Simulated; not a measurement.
# GaN (F-43m): H_i (antibonding, by N), q = +1

One charge state (+1) of a hydrogen interstitial in GaN (F-43m), run in a cell of 54 host atoms with 1 H put in.

Program: an electronic-structure code. Level of theory: plane-wave PAW DFT, r2SCAN; relaxation and single points of a defect supercell at fixed charge in a uniform background. Results are calculated unless marked as measured.

### Step 1. The starting structure

The cell holds 55 atoms: 27 Ga, 27 N and 1 H. Its edges and angles: a = 9.685 Å, b = 9.685 Å, c = 9.685 Å, α = 60.0°, β = 60.0°, γ = 60.0°. It derives from GaN (space group F-43m). Nearest the centre at fractional (0.461, 0.461, 0.285): H55 at 0.00 Å, N28 at 1.05 Å, Ga27 at 1.90 Å, Ga33 at 1.90 Å, Ga45 at 1.90 Å, N26 at 2.45 Å, N44 at 2.45 Å, N32 at 2.45 Å. The cell carries charge +1.

Structure file:

```xyz
55
Lattice="0.0000 6.8485 6.8485 6.8485 0.0000 6.8485 6.8485 6.8485 0.0000" Properties=species:S:1:pos:R:3 pbc="T T T"
Ga    0.0000    0.0000    0.0000
N     1.1414    1.1414    1.1414
Ga    2.2828    2.2828    0.0000
N     3.4243    3.4243    1.1414
Ga    4.5657    4.5657    0.0000
N     5.7071    5.7071    1.1414
Ga    2.2828    0.0000    2.2828
N     3.4243    1.1414    3.4243
Ga    4.5657    2.2828    2.2828
N     5.7071    3.4243    3.4243
Ga    6.8485    4.5657    2.2828
N     7.9899    5.7071    3.4243
Ga    4.5657    0.0000    4.5657
N     5.7071    1.1414    5.7071
Ga    6.8485    2.2828    4.5657
N     7.9899    3.4243    5.7071
Ga    9.1313    4.5657    4.5657
N    10.2728    5.7071    5.7071
Ga    0.0000    2.2828    2.2828
N     1.1414    3.4243    3.4243
Ga    2.2828    4.5657    2.2828
N     3.4243    5.7071    3.4243
Ga    4.5657    6.8485    2.2828
N     5.7071    7.9899    3.4243
Ga    2.2828    2.2828    4.5657
N     3.4243    3.4243    5.7071
Ga    4.5657    4.5657    4.5657
N     5.7071    5.7071    5.7071
Ga    6.8485    6.8485    4.5657
N     7.9899    7.9899    5.7071
Ga    4.5657    2.2828    6.8485
N     5.7071    3.4243    7.9899
Ga    6.8485    4.5657    6.8485
N     7.9899    5.7071    7.9899
Ga    9.1313    6.8485    6.8485
N    10.2728    7.9899    7.9899
Ga    0.0000    4.5657    4.5657
N     1.1414    5.7071    5.7071
Ga    2.2828    6.8485    4.5657
N     3.4243    7.9899    5.7071
Ga    4.5657    9.1313    4.5657
N     5.7071   10.2728    5.7071
Ga    2.2828    4.5657    6.8485
N     3.4243    5.7071    7.9899
Ga    4.5657    6.8485    6.8485
N     5.7071    7.9899    7.9899
Ga    6.8485    9.1313    6.8485
N     7.9899   10.2728    7.9899
Ga    4.5657    4.5657    9.1313
N     5.7071    5.7071   10.2728
Ga    6.8485    6.8485    9.1313
N     7.9899    7.9899   10.2728
Ga    9.1313    9.1313    9.1313
N    10.2728   10.2728   10.2728
H     5.1037    5.1037    6.3104
```

Known beforehand: the electronic dielectric constant, 6.00, and the static one, 10.56, computed on the host (DFPT, PBEsol, on the r2SCAN cell), and a cell off the functional's own equilibrium shifts the ionic part.

The relaxed host is scaled by +1.5 % along all axes; the dielectric constants are those of the unstrained host.

The cell's shortest repeat is 9.7 Å.

### Step 2. Relaxing the atoms, r2SCAN

Random displacements of about 0.05 Å break the site symmetry at the start, so that the relaxation can reach a distorted minimum if there is one. Forces are taken on a 2×2×2 shifted mesh. The cell holds 1 electron fewer than the neutral one, with a uniform background that keeps it neutral on the whole.

The input, qp1.relax/input.yaml:

```yaml
crystal:
  lattice:
    - [0.0, 6.84850019, 6.84850019]
    - [6.84850019, 0.0, 6.84850019]
    - [6.84850019, 6.84850019, 0.0]
  atoms:
    - { symbol: Ga, position: [0.0, 0.0, 0.0] }
    - { symbol: "N", position: [0.08333333, 0.08333333, 0.08333333] }
    - { symbol: Ga, position: [0.0, 0.0, 0.33333333] }
    - { symbol: "N", position: [0.08333333, 0.08333333, 0.41666667] }
    - { symbol: Ga, position: [0.0, 0.0, 0.66666667] }
    - { symbol: "N", position: [0.08333333, 0.08333333, 0.75] }
    - { symbol: Ga, position: [0.0, 0.33333333, 0.0] }
    - { symbol: "N", position: [0.08333333, 0.41666667, 0.08333333] }
    - { symbol: Ga, position: [0.0, 0.33333333, 0.33333333] }
    - { symbol: "N", position: [0.08333333, 0.41666667, 0.41666667] }
    - { symbol: Ga, position: [0.0, 0.33333333, 0.66666667] }
    - { symbol: "N", position: [0.08333333, 0.41666667, 0.75] }
    - { symbol: Ga, position: [0.0, 0.66666667, 0.0] }
    - { symbol: "N", position: [0.08333333, 0.75, 0.08333333] }
    - { symbol: Ga, position: [0.0, 0.66666667, 0.33333333] }
    - { symbol: "N", position: [0.08333333, 0.75, 0.41666667] }
    - { symbol: Ga, position: [0.0, 0.66666667, 0.66666667] }
    - { symbol: "N", position: [0.08333333, 0.75, 0.75] }
    - { symbol: Ga, position: [0.33333333, 0.0, 0.0] }
    - { symbol: "N", position: [0.41666667, 0.08333333, 0.08333333] }
    - { symbol: Ga, position: [0.33333333, 0.0, 0.33333333] }
    - { symbol: "N", position: [0.41666667, 0.08333333, 0.41666667] }
    - { symbol: Ga, position: [0.33333333, 0.0, 0.66666667] }
    - { symbol: "N", position: [0.41666667, 0.08333333, 0.75] }
    - { symbol: Ga, position: [0.33333333, 0.33333333, 0.0] }
    - { symbol: "N", position: [0.41666667, 0.41666667, 0.08333333] }
    - { symbol: Ga, position: [0.33333333, 0.33333333, 0.33333333] }
    - { symbol: "N", position: [0.41666667, 0.41666667, 0.41666667] }
    - { symbol: Ga, position: [0.33333333, 0.33333333, 0.66666667] }
    - { symbol: "N", position: [0.41666667, 0.41666667, 0.75] }
    - { symbol: Ga, position: [0.33333333, 0.66666667, 0.0] }
    - { symbol: "N", position: [0.41666667, 0.75, 0.08333333] }
    - { symbol: Ga, position: [0.33333333, 0.66666667, 0.33333333] }
    - { symbol: "N", position: [0.41666667, 0.75, 0.41666667] }
    - { symbol: Ga, position: [0.33333333, 0.66666667, 0.66666667] }
    - { symbol: "N", position: [0.41666667, 0.75, 0.75] }
    - { symbol: Ga, position: [0.66666667, 0.0, 0.0] }
    - { symbol: "N", position: [0.75, 0.08333333, 0.08333333] }
    - { symbol: Ga, position: [0.66666667, 0.0, 0.33333333] }
    - { symbol: "N", position: [0.75, 0.08333333, 0.41666667] }
    - { symbol: Ga, position: [0.66666667, 0.0, 0.66666667] }
    - { symbol: "N", position: [0.75, 0.08333333, 0.75] }
    - { symbol: Ga, position: [0.66666667, 0.33333333, 0.0] }
    - { symbol: "N", position: [0.75, 0.41666667, 0.08333333] }
    - { symbol: Ga, position: [0.66666667, 0.33333333, 0.33333333] }
    - { symbol: "N", position: [0.75, 0.41666667, 0.41666667] }
    - { symbol: Ga, position: [0.66666667, 0.33333333, 0.66666667] }
    - { symbol: "N", position: [0.75, 0.41666667, 0.75] }
    - { symbol: Ga, position: [0.66666667, 0.66666667, 0.0] }
    - { symbol: "N", position: [0.75, 0.75, 0.08333333] }
    - { symbol: Ga, position: [0.66666667, 0.66666667, 0.33333333] }
    - { symbol: "N", position: [0.75, 0.75, 0.41666667] }
    - { symbol: Ga, position: [0.66666667, 0.66666667, 0.66666667] }
    - { symbol: "N", position: [0.75, 0.75, 0.75] }
    - { symbol: H, position: [0.460716, 0.460716, 0.284518] }
  host:
    repeats: [3, 3, 3]
    atoms:
      - { symbol: Ga, position: [0.0, 0.0, 0.0] }
      - { symbol: "N", position: [0.25, 0.25, 0.25] }
total_charge: 1
basis:
  ecutwfc: 500
  xc_grid: 2
hamiltonian:
  xc: r2scan
  pseudopotentials: { kind: paw, paw: { folder: soft_1 } }
kpoints:
  mp_grid: { grid: [2, 2, 2], shift: [0.5, 0.5, 0.5] }
scf:
  occupations: { method: fixed }
  max_iter: 60
output:
  forces: true
  charged_corrections:
    epsilon: 6.0
    static_epsilon: 10.56
    defect_position: [0.460716, 0.460716, 0.284518]
relax:
  f_tol: 0.02
  max_steps: 80
  random_displacement: { amplitude: 0.05, seed: 1324 }
checkpoint:
  write: "../qp1.relax.run"
  compress: false
  write_wavefunctions: true
  write_every: 100000
```

Started as:

```
$ dft run input.yaml --threads 4 --pin off --max-ram 7536MiB --backend cpu --events-out ev --progress --plain --runs-dir out
```

Numbers of over 12 decimals in the logs are rounded to 6 here.

The log of the run:

```text
[... repeated set-up lines and file paths are left out, and long positions are rounded to six places ...]
Engine: dft, x86_64-unknown-linux-gnu
Pseudopotentials: kind: paw
Pseudopotential: Ga, paw, valence charge 13, recommended cutoff 500 eV (meta_gga), soft_1/Ga.paw
Pseudopotential: N, paw, valence charge 5, recommended cutoff 500 eV (meta_gga), soft_1/N.paw
Pseudopotential: H, paw, valence charge 1, recommended cutoff 500 eV (meta_gga), soft_1/H.paw
Functional definition: r2SCAN
  parameter k0 = 0.174
  parameter k1 = 0.065
  parameter a1 = 4.9479
  exchange = r2scan_x(k0 = k0, k1 = k1, a1 = a1)
  correlation = r2scan_c
Crystal: 55 atoms, lattice volume = 642.416 Å³
Basis set: ecut = 500 eV, 16361 PW (Γ), exchange–correlation on 144×144×144 points (8 copies of the dense FFT grid, shifted against one another)
Bands: 298, of which v1, the nominal top of the filled ones, is band 243 counted from 1 (242 counted from 0)
Symmetry: 1 space group operations
k-points: 4 of 8 (time reversal used)
Non-local potential: Ga, projectors of the file, l = 0: 2, l = 1: 2, l = 2: 3, l = 3: 1
Non-local potential: N, projectors of the file, l = 0: 2, l = 1: 2, l = 2: 1
Non-local potential: H, projectors of the file, l = 0: 2, l = 1: 1
PAW form: soft (Blöchl's): semilocal exchange-correlation on the pseudo side does not see the compensation charge
PAW frozen core: Ga, regenerated for the run's functional (the file was generated under x = pbe(κ = 0.804, μ = 0.219515), c = pbe(β = 0.066725))
PAW frozen core: N, regenerated for the run's functional (the file was generated under x = pbe(κ = 0.804, μ = 0.219515), c = pbe(β = 0.066725))
PAW one-centre angular grid: Ga, 590 points (default); XC on 160 Gauss nodes
PAW one-centre angular grid: N, 302 points (default); XC on 160 Gauss nodes
PAW one-centre angular grid: H, 302 points (default); XC on 160 Gauss nodes
Initial density: superposition of atomic densities (chi_scale 0.1, normalization cell, long waves kept (reshape's long-wave potential 0.03 eV rms))
Initial wavefunctions: pseudopotential atomic-orbital guess
Functional: x = r2scan, c = r2scan; τ floored in thin density (d = 2e-4 eV/Å³)
SCF iter   1: F=—  HF=-112798.928865 eV  |F-HF|=—  |Δ(HF+E_count)|=         —  Δρ=1.17e-1  dr2=6.79e1  dr2_τ=6.90e0  ethr=3.10e-3  ⟨swp⟩=4.0  Hψ=3189  notcnv=0  defer=204
preconditioner: auto → Resta (q_TF=auto, 2.604 Å⁻¹)  ε∞=4.3  [insulator: Δε(μ)=3.022 eV  Ē_g=17.747 eV  n_scr=180 (ndim 8)  ℏωp=32.3 eV  f_vac=0.000  ε∞_Penn≈4.3]
SCF iter   2: F=—  HF=-112783.782996 eV  |F-HF|=—  |Δ(HF+E_count)|=    1.51e1  Δρ=5.23e-2  dr2=9.66e0  dr2_τ=9.89e-1  ethr=3.10e-3  ⟨swp⟩=2.2  Hψ=2292  notcnv=0  defer=212
SCF iter   3: F=—  HF=-112784.316290 eV  |F-HF|=—  |Δ(HF+E_count)|=   5.33e-1  Δρ=1.77e-2  dr2=1.63e0  dr2_τ=1.18e-1  ethr=1.99e-3  ⟨swp⟩=2.0  Hψ=1307  notcnv=0  defer=209
SCF iter   4: F=—  HF=-112784.186796 eV  |F-HF|=—  |Δ(HF+E_count)|=   1.29e-1  Δρ=4.29e-3  dr2=7.72e-2  dr2_τ=5.59e-3  ethr=3.34e-4  ⟨swp⟩=3.5  Hψ=1979  notcnv=0  defer=210
SCF iter   5: F=—  HF=-112784.231581 eV  |F-HF|=—  |Δ(HF+E_count)|=   4.48e-2  Δρ=2.51e-3  dr2=3.85e-2  dr2_τ=5.99e-3  ethr=1.59e-5  ⟨swp⟩=3.0  Hψ=2611  notcnv=0  defer=212
SCF iter   6: F=—  HF=-112784.223191 eV  |F-HF|=—  |Δ(HF+E_count)|=   8.39e-3  Δρ=3.75e-4  dr2=8.43e-4  dr2_τ=4.80e-5  ethr=7.91e-6  ⟨swp⟩=3.0  Hψ=2308  notcnv=0  defer=212
SCF iter   7: F=—  HF=-112784.223546 eV  |F-HF|=—  |Δ(HF+E_count)|=   3.55e-4  Δρ=1.50e-4  dr2=1.00e-4  dr2_τ=1.40e-5  ethr=1.74e-7  ⟨swp⟩=3.0  Hψ=2073  notcnv=0  defer=212
SCF iter   8: F=—  HF=-112784.223562 eV  |F-HF|=—  |Δ(HF+E_count)|=   1.56e-5  Δρ=6.08e-5  dr2=2.04e-5  dr2_τ=9.92e-7  ethr=2.06e-8  ⟨swp⟩=3.0  Hψ=1972  notcnv=0  defer=212
SCF iter   9: F=-112784.223569 eV  HF=-112784.223571 eV  |F-HF|=1.71e-6  |Δ(HF+E_count)|=   9.01e-6  Δρ=2.24e-5  dr2=2.83e-6  dr2_τ=3.39e-7  ethr=2.06e-9  ⟨swp⟩=4.0  Hψ=3797  notcnv=0
SCF 1 converged in 9 iterations: F = -112784.223569 eV  dr2 = 2.83e-6
  greatest PAW one-centre occupation: 0.995 electrons in one spin orbital (limit 2), on the Ga atom at site 44 (counted from 0), in its partial waves of l = 2
relax step   1: F+E_penalty+E_count = -112784.22356895 eV  Δ(F+E_penalty+E_count) = +0.000e0 eV  max|allowed force component| = 3.897e0 eV/Å  Δτ_max = 0.0000 Å  (9 SCF iters, dr2 threshold 1.00e-5 eV, accepted)
[... the SCF cycles and remarks between the steps are left out from here to the last step ...]
relax step   2: F+E_penalty+E_count = -112786.08846043 eV  Δ(F+E_penalty+E_count) = -1.865e0 eV  max|allowed force component| = 1.466e0 eV/Å  Δτ_max = 0.1422 Å  (7 SCF iters, dr2 threshold 1.00e-4 eV, accepted)
relax step   3: F+E_penalty+E_count = -112786.24284208 eV  Δ(F+E_penalty+E_count) = -1.544e-1 eV  max|allowed force component| = 2.987e0 eV/Å  Δτ_max = 0.0849 Å  (6 SCF iters, dr2 threshold 1.00e-4 eV, accepted)
relax step   4: F+E_penalty+E_count = -112786.50626370 eV  Δ(F+E_penalty+E_count) = -2.634e-1 eV  max|allowed force component| = 3.752e-1 eV/Å  Δτ_max = 0.0714 Å  (5 SCF iters, dr2 threshold 1.00e-4 eV, accepted)
relax step   5: F+E_penalty+E_count = -112786.51535122 eV  Δ(F+E_penalty+E_count) = -9.088e-3 eV  max|allowed force component| = 1.086e-1 eV/Å  Δτ_max = 0.0221 Å  (6 SCF iters, dr2 threshold 8.80e-6 eV, accepted)
relax step   6: F+E_penalty+E_count = -112786.52003382 eV  Δ(F+E_penalty+E_count) = -4.683e-3 eV  max|allowed force component| = 1.518e-2 eV/Å  Δτ_max = 0.0199 Å  (6 SCF iters, dr2 threshold 7.37e-7 eV, accepted)
iter 1 solved again at ethr=3.26e-11 eV; its pass at ethr=3.10e-3 eV (dr2=1.58e-7 eV) is discarded
SCF iter   1: F=—  HF=-112786.520034 eV  |F-HF|=—  |Δ(HF+E_count)|=         —  Δρ=5.00e-6  dr2=1.58e-7  dr2_τ=1.46e-8  ethr=3.26e-11  ⟨swp⟩=1.0  Hψ=2996  notcnv=0  defer=197
SCF iter   2: F=-112786.520034 eV  HF=-112786.520034 eV  |F-HF|=6.62e-9  |Δ(HF+E_count)|=   4.62e-8  Δρ=1.95e-6  dr2=2.95e-8  dr2_τ=3.16e-9  ethr=2.06e-11  ⟨swp⟩=3.0  Hψ=4023  notcnv=0
SCF 7 converged in 2 iterations: F = -112786.520034 eV  dr2 = 2.95e-8
relax step   7: F+E_penalty+E_count = -112786.52003394 eV  Δ(F+E_penalty+E_count) = -1.212e-7 eV  max|allowed force component| = 1.521e-2 eV/Å  Δτ_max = 0.0000 Å  (2 SCF iters, accepted)
NSCF: frozen V_eff on 4 k-points
the band table was solved once a step of the walk had ended and its energy, with any forces and stress, was formed, with the checks that follow a solve (4624 applications of the Hamiltonian). They found nothing against the state; [...]
iter 1 solved again at ethr=6.08e-12 eV; its pass at ethr=3.10e-3 eV (dr2=2.95e-8 eV) is discarded
SCF iter   1: F=—  HF=-112786.520034 eV  |F-HF|=—  |Δ(HF+E_count)|=         —  Δρ=1.95e-6  dr2=2.95e-8  dr2_τ=3.16e-9  ethr=6.08e-12  ⟨swp⟩=2.0  Hψ=4211  notcnv=0
SCF iter   2: F=-112786.520034 eV  HF=-112786.520034 eV  |F-HF|=4.44e-9  |Δ(HF+E_count)|=   6.66e-9  Δρ=1.31e-6  dr2=1.38e-8  dr2_τ=2.25e-10  ethr=6.08e-12  ⟨swp⟩=3.0  Hψ=2917  notcnv=0
SCF 8 converged in 2 iterations: F = -112786.520034 eV  dr2 = 1.38e-8
NSCF: frozen V_eff on 4 k-points
the band table was solved once a step of the walk had ended and its energy, with any forces and stress, was formed, with the checks that follow a solve (3592 applications of the Hamiltonian). They found nothing against the state; [...]
SCF converged after 2 iterations
Free energy (F): -112786.520034 eV
Harris-Foulkes:  -112786.520034 eV  (|F-HF|=4.44e-9)
Internal energy: -112786.520034 eV  (E = F + TS)
E sigma→0 (E₀):  -112786.520034 eV
Fermi energy:    8.724509 eV
--- Per-component energies (eV) ---
  E_band       = -695.180906
  E_kinetic    = 6448.516982
  E_local      = -39101.496135  (includes V_loc(G=0)·N_el)
  E_nonlocal   = -1436.269506
  E_hartree    = 24573.760312
  E_xc         = -3110.657421
  E_vxc        = -3756.625003  (∫ρ·V_xc dr)
  E_paw        = -57813.705616  (= ΣΔE_a)
  E_vpaw       = -12202.274113  (= ΣTr[D̂ρ^β])
  E_aug_tail   = -0.000104  (compensation charges beyond the density's cutoff)
  E_vtau       = 205.447161  (kinetic-family band-sum trace: ∫τ·v_τ [+ j·A + Jᵃ·Aᵃ] dr)
  E_ewald      = -42328.237533
  E_core_change = -18.431014  (= ΣΔE_core)
  E_smearing   = -0.000000  (= −TS)
  E_closure    = -0.000000  (closes the sum)
  E_deformation_potential = 17.344990  (in the stress; not in F)
  Σ components = -112786.520034   (vs F -112786.520034, Δ=0.00e0)
--- Forces (eV/Å), atoms counted from 1 ---
  atom   1  Ga     0.00121505     0.00063030    -0.00109504
  atom   2  N     -0.00140490     0.00006591    -0.00014428
  [... 23 atoms left out ...]
  atom  26  N     -0.00068142    -0.00018278    -0.00453436
  atom  27  Ga     0.00418907     0.00310997     0.01170083
  atom  28  N      0.00238532     0.00271869    -0.00652390
  [... 2 atoms left out ...]
  atom  31  Ga     0.00161714     0.00514884    -0.00157407
  atom  32  N      0.00525739    -0.00211051     0.00239271
  atom  33  Ga    -0.01026524     0.00309448    -0.00263314
  [... 9 atoms left out ...]
  atom  43  Ga     0.00542808     0.00073570    -0.00155536
  atom  44  N     -0.00281731     0.00789890     0.00337341
  atom  45  Ga     0.00326255    -0.01219264    -0.00305786
  [... 9 atoms left out ...]
  atom  55  H     -0.01326985    -0.01520067     0.01185128
  max |Σ_I F_I| component: 5.35e-3 eV/Å
--- Charged-cell corrections in eV (Makov–Payne, q = +1.000 e, ε = 10.560) ---
  F (periodic)     = -112786.520034  (uncorrected; the corrections below are reported, never added to it)
  E_corr1          = +0.228223  (monopole, q²α_M/2εL)
  F Makov-Payne    = -112786.291811  (F + E_corr1; no measured alignment; for a localised charge, not one spread in a band: unchecked)
  no potential alignment in this run, which stands beside a crystal: run the host's input off dft write-host-input, and read the two finished runs by dft place-levels (neither reads a slab, a wire or a sheet, whose cell leaves a vacuum)
--- Band table (eV) ---
  k-point 0: bands = ["-8.3767", "-7.4759", "-7.1240", "-7.0030", [... 290 left out ...] "17.9979", "18.0721", "18.7525", "19.1124"]
  k-point 1: bands = ["-8.3693", "-7.3440", "-7.2137", "-7.0926", [... 290 left out ...] "17.6048", "17.9659", "18.3171", "18.5288"]
  [... further k-points left out ...]
--- Relaxed structure (7 steps of the walk, 7 accepted, 0 SCFs on fresh bases) ---
  F+E_penalty+E_count = -112786.52003394 eV   max|allowed force component| = 1.521e-2 eV/Å
  atoms:
    - { symbol: Ga, position: [-0.000998, -0.000222, 0.000520] }
    - { symbol: N, position: [0.083026, 0.083817, 0.082729] }
    [... 23 atoms left out ...]
    - { symbol: N, position: [0.415302, 0.416083, 0.084430] }
    - { symbol: Ga, position: [0.323894, 0.324682, 0.333669] }
    - { symbol: N, position: [0.423506, 0.424286, 0.394385] }
    [... 2 atoms left out ...]
    - { symbol: Ga, position: [0.330757, 0.667548, 0.000654] }
    - { symbol: N, position: [0.415290, 0.750698, 0.084450] }
    - { symbol: Ga, position: [0.323877, 0.684263, 0.333685] }
    [... 9 atoms left out ...]
    - { symbol: Ga, position: [0.666774, 0.331521, 0.000656] }
    - { symbol: N, position: [0.749896, 0.416069, 0.084464] }
    - { symbol: Ga, position: [0.683573, 0.324600, 0.333704] }
    [... 9 atoms left out ...]
    - { symbol: H, position: [0.467287, 0.467783, 0.263726] }
```

The job ended after 4 min (4 threads of Intel Xeon Platinum 8559C (Emerald Rapids), shared host; peak memory 5.5 GiB; 14 min of CPU time).

Step by step:

```
step  energy less that of the first step (eV)  largest force component (eV/Å)
   1                                   0.0000                          3.8973
   2                                  -1.8649                          1.4657
   3                                  -2.0193                          2.9870
   4                                  -2.2827                          0.3752
   5                                  -2.2918                          0.1086
   6                                  -2.2965                          0.0152
   7                                  -2.2965                          0.0152
```

The atoms that moved most (Å, from the sites as typed, ahead of the random displacement, the mean shift of all atoms taken out):

| atom | dx | dy | dz | length |
| --- | --- | --- | --- | --- |
| N28 | -0.101 | -0.102 | 0.101 | 0.176 |
| H55 | -0.095 | -0.093 | 0.096 | 0.164 |
| Ga45 | -0.058 | 0.123 | 0.058 | 0.148 |
| Ga33 | 0.122 | -0.058 | 0.058 | 0.147 |
| Ga27 | -0.058 | -0.058 | -0.122 | 0.147 |
| Ga29 | 0.063 | 0.063 | -0.063 | 0.109 |
| N40 | -0.009 | 0.020 | -0.011 | 0.024 |
| N16 | 0.020 | -0.009 | -0.011 | 0.024 |

The largest force component ends at 0.0152 eV/Å, within the tolerance of 0.02 eV/Å. The energy fell by 2.30 eV, counted from the randomly displaced start.

Neighbours of H55 at the end:

| atom | distance (Å) |
| --- | --- |
| N28 | 1.033 |
| Ga45 | 2.085 |
| Ga33 | 2.086 |
| Ga27 | 2.087 |
| N44 | 2.346 |
| N32 | 2.348 |
| N26 | 2.349 |
| Ga49 | 2.802 |
| Ga43 | 2.803 |
| Ga31 | 2.804 |

(Part 1 of 2 ends here.)

[Logs are printed without paths, hosts, clocks, repeated set-up lines and the standing remarks that a program may print on its own settings, such as how far it seeks lower states.]

[Hosts, paths, dates, database ids (printed as entryN), source tags and the programs' standing remarks are cut or masked in the printed files.]

[A defect's name tells the site on which it was built; relaxed atoms can leave that site.]

[For some hosts the program warned that the k-mesh of the response run may be too coarse for force constants and the static dielectric constant; such warnings are not shown here.]
